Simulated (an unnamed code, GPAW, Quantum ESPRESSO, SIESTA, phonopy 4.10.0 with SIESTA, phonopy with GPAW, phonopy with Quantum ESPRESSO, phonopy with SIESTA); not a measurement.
The system is ZnS, space group F-43m.

```
Zn S
1.0
    -2.72178    0.00000    2.72178
     0.00000    2.72178    2.72178
    -2.72178    2.72178    0.00000
Zn S
1 1
Direct
  0.25000 0.25000 0.25000
  0.00000 0.00000 0.00000
```

Computed with phonopy 4.10.0 with SIESTA 5.4.2: DFT PBE, numerical atomic orbitals (TZP), PseudoDojo norm-conserving pseudopotentials converted to PSML. Run with grid guard on, TZP basis, cutoff 800 Ry, orbital energy shift 0.002 Ry, smearing width 0.01 eV, 8×8×8 k-mesh, 1×1×1 supercell, displacement 0.03 Å, n displaced cells 2.

No LO-TO term; unit eigenvectors of the mass-weighted matrix.

The database entry behind the starting cell differs from later determinations by our own check (about 0.1 % short), so it need not match the best structure at ambient conditions.

**Question.** Predict the vibrational modes at Γ.

2 atoms give 6 modes, of which three are translations at zero and 3 are optical. In the optical mode the centre of mass rests, so S takes the share M(Zn)/(M(S) + M(Zn)) = 67 % of the kinetic energy. The highest mode in this list at Γ, 276.4 cm⁻¹, has its largest share on S (67 % of the kinetic energy).

The modes at Γ (shares of kinetic energy by element, %):

| mode | frequency (cm⁻¹) | symmetry | Zn % | S % |
| --- | --- | --- | --- | --- |
| 1 | 0.0 | T2 | 67 | 33 |
| 2 | 0.0 | T2 | 67 | 33 |
| 3 | 0.0 | T2 | 67 | 33 |
| 4 | 276.4 | T2 | 33 | 67 |
| 5 | 276.4 | T2 | 33 | 67 |
| 6 | 276.4 | T2 | 33 | 67 |

Displacements in mode 5 (276.4 cm⁻¹), the largest set to 1:
```
Zn1  0.00  0.29 -0.49
S2   0.00 -0.60  1.00
```

The run (SIESTA, forces on displaced supercells, PBE, ZnS, 2 atoms, k-mesh 8×8×8, basis TZP, supercell 1×1×1) took 52 s on 2 threads of Arm Neoverse V1, shared host.

[Host names and launcher messages were left out of these logs when they were recorded.]

[Logs are printed without paths, hosts, clocks, repeated set-up lines and the standing remarks that a program may print on its own settings, such as how far it seeks lower states.]

[Hosts, paths, dates, database ids (printed as entryN), source tags and the programs' standing remarks are cut or masked in the printed files.]

[This study's Quantum ESPRESSO runs used version 7.5.]
